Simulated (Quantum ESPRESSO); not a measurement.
# PrP: parallel and opposed starts

A self-consistent run ends on one state, which hangs on the start. Several orders of PrP are started in Quantum ESPRESSO and their energies compared.

Program: Quantum ESPRESSO 7.5. Level of theory: PBE with U = 7.5 eV on Pr f (atomic projectors); plane waves with SSSP 1.3 efficiency PBE potentials, no spin-orbit coupling. Results are calculated unless marked as measured.

## (1) Set-up

Symmetry: Fm-3m, No. 225, cubic system. The conventional cell has a = 5.880 Å, b = 5.880 Å, c = 5.880 Å, α = 90.00°, β = 90.00°, γ = 90.00°. Nearest to Pr lie 6 P at 2.94 Å. Nearest to P lie 6 Pr at 2.94 Å. Farther neighbours are not listed.

The cell comes from the Crystallography Open Database.

## (2) Run 1 (ferro +)

The signs are those of the starting moments on the seeded atoms, the atoms that are given a moment.

pw.in reads:

```
&CONTROL
  calculation = 'scf'
  prefix = 'pwscf'
  outdir = './tmp'
  pseudo_dir = './pseudo'
  disk_io = 'nowf'
/
&SYSTEM
  ibrav = 0
  celldm(1) = 8
  nat = 2
  ntyp = 2
  ecutwfc = 50
  ecutrho = 400
  nbnd = 16
  occupations = 'smearing'
  smearing = 'fd'
  degauss = 0.00734986
  nspin = 2
  starting_magnetization(1) = 0.1538
  starting_magnetization(2) = 0
/
&ELECTRONS
  conv_thr = 4d-09
  electron_maxstep = 150
  mixing_beta = 0.3
/
ATOMIC_SPECIES
Pr    140.9077 Pr.paw.z_13.atompaw.wentzcovitch.v1.2.upf
P      30.9738 P.pbe-n-rrkjus_psl.1.0.0.UPF
CELL_PARAMETERS alat
   0.0000000000000    0.6944743508000    0.6944743508000
   0.6944743508000    0.0000000000000    0.6944743508000
   0.6944743508000    0.6944743508000    0.0000000000000
ATOMIC_POSITIONS crystal
Pr      0.5000000000    0.5000000000    0.5000000000
P       0.0000000000    0.0000000000    0.0000000000
K_POINTS automatic
8 8 8 0 0 0
HUBBARD {atomic}
U Pr-4f 7.5000
```

The run is started by

```
$ OMP_NUM_THREADS=1 mpirun -n 2 pw.x -nk 2 -in pw.in > pw.out
```

The program printed:

```text
Program PWSCF v.7.5 starts

     file Pr.paw.z_13.atompaw.wentzcovitch.v1.2.upf: wavefunction(s)  6S 0P 5D 0D 0F renormalized
     Message from routine setup:
     using ibrav=0 with symmetry is DISCOURAGED, use correct ibrav instead

     K-points division:     npool     =       2
     Subspace diagonalization in iterative solution of the eigenvalue problem:

     G-vector sticks info
     --------------------
     sticks:   dense  smooth     PW     G-vecs:    dense   smooth      PW
     Sum        1687     847    253                45911    16361    2733

     Using Slab Decomposition

     bravais-lattice index     =            0
     lattice parameter (alat)  =       8.0000  a.u.
     unit-cell volume          =     342.9798 (a.u.)^3
     number of atoms/cell      =            2
     number of atomic types    =            2
     number of electrons       =        18.00
     number of Kohn-Sham states=           16
     kinetic-energy cutoff     =      50.0000  Ry
     charge density cutoff     =     400.0000  Ry
     scf convergence threshold =      4.0E-09
     mixing beta               =       0.3000
     number of iterations used =            8  plain     mixing
     Exchange-correlation= PBE
                           (   1   4   3   4   0   0   0)
     Hubbard projectors: atomic
     Hubbard parameters of DFT+U (Dudarev formulation) in eV:
     U(Pr-4f) =  7.5000

     Internal variables: lda_plus_u =T, lda_plus_u_kind = 0

     Internal variables: orbital_resolved =F, hub_pot_fix =F, apply_U = F

     celldm(1)=   8.000000  celldm(2)=   0.000000  celldm(3)=   0.000000
     celldm(4)=   0.000000  celldm(5)=   0.000000  celldm(6)=   0.000000

     crystal axes: (cart. coord. in units of alat)
               a(1) = (   0.000000   0.694474   0.694474 )
               a(2) = (   0.694474   0.000000   0.694474 )
               a(3) = (   0.694474   0.694474   0.000000 )

     reciprocal axes: (cart. coord. in units 2 pi/alat)
               b(1) = ( -0.719969  0.719969  0.719969 )
               b(2) = (  0.719969 -0.719969  0.719969 )
               b(3) = (  0.719969  0.719969 -0.719969 )

     PseudoPot. # 1 for Pr read from file:
     Pr.paw.z_13.atompaw.wentzcovitch.v1.2.upf
     Pseudo is Projector augmented-wave + core cor, Zval = 13.0
     Generated using ATOMPAW code
     Shape of augmentation charge: BESSEL
     Using radial grid of 1103 points,  8 beta functions with:
                l(1) =   0
                l(2) =   0
                l(3) =   1
                l(4) =   1
                l(5) =   2
                l(6) =   2
                l(7) =   3
                l(8) =   3
     Q(r) pseudized with 0 coefficients

     PseudoPot. # 2 for P  read from file:
     P.pbe-n-rrkjus_psl.1.0.0.UPF
     Pseudo is Ultrasoft + core correction, Zval =  5.0
     Generated using "atomic" code by A. Dal Corso  v.5.1
     Using radial grid of 1147 points,  6 beta functions with:
                l(1) =   0
                l(2) =   0
                l(3) =   1
                l(4) =   1
                l(5) =   2
                l(6) =   2
     Q(r) pseudized with 0 coefficients

     atomic species   valence    mass     pseudopotential
     Pr               13.00   140.90770     Pr( 1.00)
     P                 5.00    30.97380     P ( 1.00)

     Starting magnetic structure
     atomic species   magnetization
     Pr              0.154
     P               0.000

     48 Sym. Ops., with inversion, found

   Cartesian axes

     site n.     atom                  positions (alat units)
         1        Pr     tau(   1) = (   0.6944744   0.6944744   0.6944744  )
         2        P      tau(   2) = (   0.0000000   0.0000000   0.0000000  )

     number of k points=    29  Fermi-Dirac smearing, width (Ry)=  0.0073
                       cart. coord. in units 2pi/alat
        k(    1) = (   0.0000000   0.0000000   0.0000000), wk =   0.0019531
        k(    2) = (   0.0899961   0.0899961  -0.0899961), wk =   0.0156250
        k(    3) = (   0.1799922   0.1799922  -0.1799922), wk =   0.0156250
        k(    4) = (   0.2699884   0.2699884  -0.2699884), wk =   0.0156250
        k(    5) = (  -0.3599845  -0.3599845   0.3599845), wk =   0.0078125
        [... 24 further k-points ...]

     Dense  grid:    45911 G-vectors     FFT dimensions: (  50,  50,  50)

     Smooth grid:    16361 G-vectors     FFT dimensions: (  36,  36,  36)

     Generating pointlists ...
     new r_m :   0.2865 (alat units)  2.2918 (a.u.) for type    1
     new r_m :   0.2865 (alat units)  2.2918 (a.u.) for type    2

     Initial potential from superposition of free atoms

     starting charge      17.9924, renormalised to      18.0000

     STARTING HUBBARD OCCUPATIONS:

     =================== HUBBARD OCCUPATIONS ===================
     ------------------------ ATOM    1 ------------------------
     Tr[ns(  1)] (up, down, total) =   2.00000  0.00000  2.00000
     Atomic magnetic moment for atom   1 =   2.00000
     [... lines left out ...]
     Number of occupied Hubbard levels =    2.0000

     Atomic wfc used for Hubbard projectors are NOT orthogonalized

     Starting wfcs are   36 randomized atomic wfcs
     Checking if some PAW data can be deallocated...

     Self-consistent Calculation

     iteration #  1     ecut=    50.00 Ry     beta= 0.30
     Davidson diagonalization with overlap
     ethr =  1.00E-02,  avg # of iterations =  2.0

     =================== HUBBARD OCCUPATIONS ===================
     ------------------------ ATOM    1 ------------------------
     Tr[ns(  1)] (up, down, total) =   1.00466  0.05271  1.05736
     Atomic magnetic moment for atom   1 =   0.95195
     [... lines left out ...]
     Number of occupied Hubbard levels =    1.0574

     total energy              =    -521.89331720 Ry
     estimated scf accuracy    <       0.73297815 Ry

     total magnetization       =     1.18 Bohr mag/cell
     absolute magnetization    =     1.28 Bohr mag/cell

     iteration #  2     ecut=    50.00 Ry     beta= 0.30
     Davidson diagonalization with overlap
     ethr =  4.07E-03,  avg # of iterations =  3.4

     total energy              =    -521.85309478 Ry
     estimated scf accuracy    <       3.55800578 Ry

     total magnetization       =     4.30 Bohr mag/cell
     absolute magnetization    =     4.30 Bohr mag/cell

     iteration #  3     ecut=    50.00 Ry     beta= 0.30
     Davidson diagonalization with overlap
     ethr =  4.07E-03,  avg # of iterations =  1.3

     total energy              =    -522.20345957 Ry
     estimated scf accuracy    <       0.13244391 Ry

     total magnetization       =     1.78 Bohr mag/cell
     absolute magnetization    =     1.90 Bohr mag/cell

     [... further iterations left out ...]

     iteration # 24     ecut=    50.00 Ry     beta= 0.30
     Davidson diagonalization with overlap
     ethr =  8.90E-11,  avg # of iterations =  5.8

     total energy              =    -522.20643734 Ry
     estimated scf accuracy    <       0.00000003 Ry

     total magnetization       =     1.95 Bohr mag/cell
     absolute magnetization    =     2.14 Bohr mag/cell

     iteration # 25     ecut=    50.00 Ry     beta= 0.30
     Davidson diagonalization with overlap
     ethr =  8.90E-11,  avg # of iterations =  1.1

     total energy              =    -522.20643734 Ry
     estimated scf accuracy    <       0.00000003 Ry

     total magnetization       =     1.95 Bohr mag/cell
     absolute magnetization    =     2.14 Bohr mag/cell

     iteration # 26     ecut=    50.00 Ry     beta= 0.30
     Davidson diagonalization with overlap
     ethr =  8.90E-11,  avg # of iterations =  1.0

     total energy              =    -522.20643734 Ry
     estimated scf accuracy    <       0.00000002 Ry

     total magnetization       =     1.95 Bohr mag/cell
     absolute magnetization    =     2.14 Bohr mag/cell

     iteration # 27     ecut=    50.00 Ry     beta= 0.30
     Davidson diagonalization with overlap
     ethr =  8.90E-11,  avg # of iterations =  2.3

     Magnetic moment per site  (integrated on atomic sphere of radius R)
     atom   1 (R=0.286)  charge= 10.0380  magn=  1.9257
     atom   2 (R=0.286)  charge=  4.2693  magn= -0.0930

     End of self-consistent calculation

     =================== HUBBARD OCCUPATIONS ===================
     ------------------------ ATOM    1 ------------------------
     Tr[ns(  1)] (up, down, total) =   2.03412  0.04122  2.07535
     Atomic magnetic moment for atom   1 =   1.99290
     [... lines left out ...]
     Number of occupied Hubbard levels =    2.0753

     [... lines left out ...]
     the Fermi energy is    10.3811 ev

!    total energy              =    -522.20643734 Ry
     estimated scf accuracy    <          1.7E-09 Ry
     smearing contrib. (-TS)   =      -0.02432490 Ry
     internal energy E=F+TS    =    -522.18211244 Ry

     The total energy is F=E-TS. E is the sum of the following terms:
     one-electron contribution =     -11.90895893 Ry
     hartree contribution      =      17.98157848 Ry
     xc contribution           =     -16.42387161 Ry
     ewald contribution        =     -92.79757023 Ry
     Hubbard energy            =       0.38196622 Ry
     one-center paw contrib.   =    -419.41525638 Ry

     total magnetization       =     1.95 Bohr mag/cell
     absolute magnetization    =     2.14 Bohr mag/cell

     convergence has been achieved in  27 iterations

=------------------------------------------------------------------------------=
   JOB DONE.
=------------------------------------------------------------------------------=
```

It took 96 s on 2 MPI ranks of Intel Xeon 6975P-C (Granite Rapids), shared host; peak memory 0.62 GiB; 3.2 min of CPU time.

Spin moment in the atom's sphere by atom:

| atom | spin moment in the atom's sphere (μB) |
| --- | --- |
| Pr1 | 1.93 |
| P2 | -0.09 |

This step gave:

| Item | Value |
| --- | --- |
| smearing term TS | 0.3310 eV |
| magnetization | 1.95 μB |
| absolute magnetization | 2.142 μB |
| final state | ferromagnetic |

## (3) Run 2 (antiferro q=(0,0,1/2) +−)

The cell is doubled to 4 atoms to hold this order. The wavevector q is in fractions of the reciprocal vectors of the crystal's primitive cell, as the cells of these inputs are built from it; moments change sign between cells as cos(2π q·R).

pw.in reads:

```
&CONTROL
  calculation = 'scf'
  prefix = 'pwscf'
  outdir = './tmp'
  pseudo_dir = './pseudo'
  disk_io = 'nowf'
/
&SYSTEM
  ibrav = 0
  celldm(1) = 8
  nat = 4
  ntyp = 3
  ecutwfc = 50
  ecutrho = 400
  nbnd = 26
  occupations = 'smearing'
  smearing = 'fd'
  degauss = 0.00734986
  nspin = 2
  starting_magnetization(1) = 0.1538
  starting_magnetization(2) = -0.1538
  starting_magnetization(3) = 0
/
&ELECTRONS
  conv_thr = 8d-09
  electron_maxstep = 150
  mixing_beta = 0.3
/
ATOMIC_SPECIES
Pr1   140.9077 Pr.paw.z_13.atompaw.wentzcovitch.v1.2.upf
Pr2   140.9077 Pr.paw.z_13.atompaw.wentzcovitch.v1.2.upf
P      30.9738 P.pbe-n-rrkjus_psl.1.0.0.UPF
CELL_PARAMETERS alat
   0.0000000000000    0.6944743508000    0.6944743508000
   0.6944743508000    0.0000000000000    0.6944743508000
   1.3889487015999    1.3889487015999    0.0000000000000
ATOMIC_POSITIONS crystal
Pr1     0.5000000000    0.5000000000    0.2500000000
Pr2     0.5000000000    0.5000000000    0.7500000000
P       0.0000000000    0.0000000000    0.0000000000
P       0.0000000000    0.0000000000    0.5000000000
K_POINTS automatic
8 8 4 0 0 0
HUBBARD {atomic}
U Pr1-4f 7.5000
U Pr2-4f 7.5000
```

The program printed:

```text
     [... lines left out ...]
Program PWSCF v.7.5 starts
     [... lines left out ...]
     number of atoms/cell      =            4
     [... lines left out ...]
     number of electrons       =        36.00
     number of Kohn-Sham states=           26
     kinetic-energy cutoff     =      50.0000  Ry
     charge density cutoff     =     400.0000  Ry
     scf convergence threshold =      8.0E-09
     [... lines left out ...]
     12 Sym. Ops., with inversion, found ( 6 have fractional translation)
     [... lines left out ...]
     number of k points=    35  Fermi-Dirac smearing, width (Ry)=  0.0073
     [... lines left out ...]
     iteration #119     ecut=    50.00 Ry     beta= 0.30
     [... lines left out ...]
[key lines of the parts left out:]
total energy              =   -1044.83001722 Ry
total magnetization       =    -1.07 Bohr mag/cell
```

The job ended after 19 min (2 MPI ranks; peak memory 1.2 GiB).

Residual by cycle:

cycle, log10 residual and a bar from the least value:
```
        1        1.4 ##################
       12        2.8 ##############################
       22        0.6 ############
       33       -0.2 #####
       44       -0.9 
       54       -0.4 ####
       65       -0.6 ###
       75        0.5 ###########
       86        0.1 ########
       97        0.2 #########
      107        0.0 #######
      118        1.1 ################
```

The run was cut off at its time limit.

After 118 cycles the residual stands at 12.

## (4) Run 3 (antiferro q=(0,1/2,1/2) +−)

The cell is doubled to 4 atoms to hold this order.

Edit pw.in of step 3 so:

```diff
@@ -34,11 +34,11 @@
    0.0000000000000    0.6944743508000    0.6944743508000
-   0.6944743508000    0.0000000000000    0.6944743508000
-   1.3889487015999    1.3889487015999    0.0000000000000
+   1.3889487015999    0.0000000000000    1.3889487015999
+   1.3889487015999    0.6944743508000    0.6944743508000
 ATOMIC_POSITIONS crystal
-Pr1     0.5000000000    0.5000000000    0.2500000000
-Pr2     0.5000000000    0.5000000000    0.7500000000
+Pr1     0.5000000000    0.0000000000    0.5000000000
+Pr2     0.5000000000    0.5000000000    0.5000000000
 P       0.0000000000    0.0000000000    0.0000000000
-P       0.0000000000    0.0000000000    0.5000000000
+P       0.0000000000    0.5000000000    0.0000000000
 K_POINTS automatic
-8 8 4 0 0 0
+8 4 8 0 0 0
 HUBBARD {atomic}
```

The program printed:

```text
     [... lines left out ...]
Program PWSCF v.7.5 starts
     [... lines left out ...]
     number of atoms/cell      =            4
     [... lines left out ...]
     number of electrons       =        36.00
     number of Kohn-Sham states=           26
     kinetic-energy cutoff     =      50.0000  Ry
     charge density cutoff     =     400.0000  Ry
     scf convergence threshold =      8.0E-09
     [... lines left out ...]
     16 Sym. Ops., with inversion, found
     [... lines left out ...]
     number of k points=    39  Fermi-Dirac smearing, width (Ry)=  0.0073
     [... lines left out ...]
     iteration # 67     ecut=    50.00 Ry     beta= 0.30
     [... lines left out ...]
     Magnetic moment per site  (integrated on atomic sphere of radius R)
     atom   1 (R=0.286)  charge= 10.1136  magn=  2.1003
     atom   2 (R=0.286)  charge= 10.1137  magn= -2.1004
     atom   3 (R=0.286)  charge=  4.2668  magn=  0.0368
     atom   4 (R=0.286)  charge=  4.2668  magn= -0.0368
     [... lines left out ...]
     Tr[ns(  1)] (up, down, total) =   2.19944  0.03337  2.23281
     [... lines left out ...]
     Tr[ns(  2)] (up, down, total) =   0.03337  2.19952  2.23289
     [... lines left out ...]
     the Fermi energy is     9.9727 ev
!    total energy              =   -1044.85080995 Ry
     estimated scf accuracy    <          3.6E-09 Ry
     smearing contrib. (-TS)   =      -0.01769698 Ry
     [... lines left out ...]
     total magnetization       =    -0.00 Bohr mag/cell
     absolute magnetization    =     4.45 Bohr mag/cell
     convergence has been achieved in  67 iterations
```

Wall time 14 min (2 MPI ranks); peak memory 1.3 GiB; 28 min of CPU time.

Spin moment in the atom's sphere by atom:

| atom | spin moment in the atom's sphere (μB) |
| --- | --- |
| Pr1 | 2.10 |
| Pr2 | -2.10 |
| P3 | 0.04 |
| P4 | -0.04 |

This step gave:

| Property | Result |
| --- | --- |
| smearing term TS | 0.2408 eV |
| magnetization | 0 μB |
| absolute magnetization | 4.445 μB |
| final state | antiferromagnetic |

[end of part 1 of 2]

[Logs and program files are shortened in this print: banners, set-up blocks, solver, clock and traceback lines can be left out without a mark of their own.]

[Logs are printed without paths, hosts, clocks, repeated set-up lines and the standing remarks that a program may print on its own settings, such as how far it seeks lower states.]

[Hosts, paths, dates, database ids (printed as entryN), source tags and the programs' standing remarks are cut or masked in the printed files.]

[Where a cell is said to come from a database of computed structures, the database is the Materials Project.]
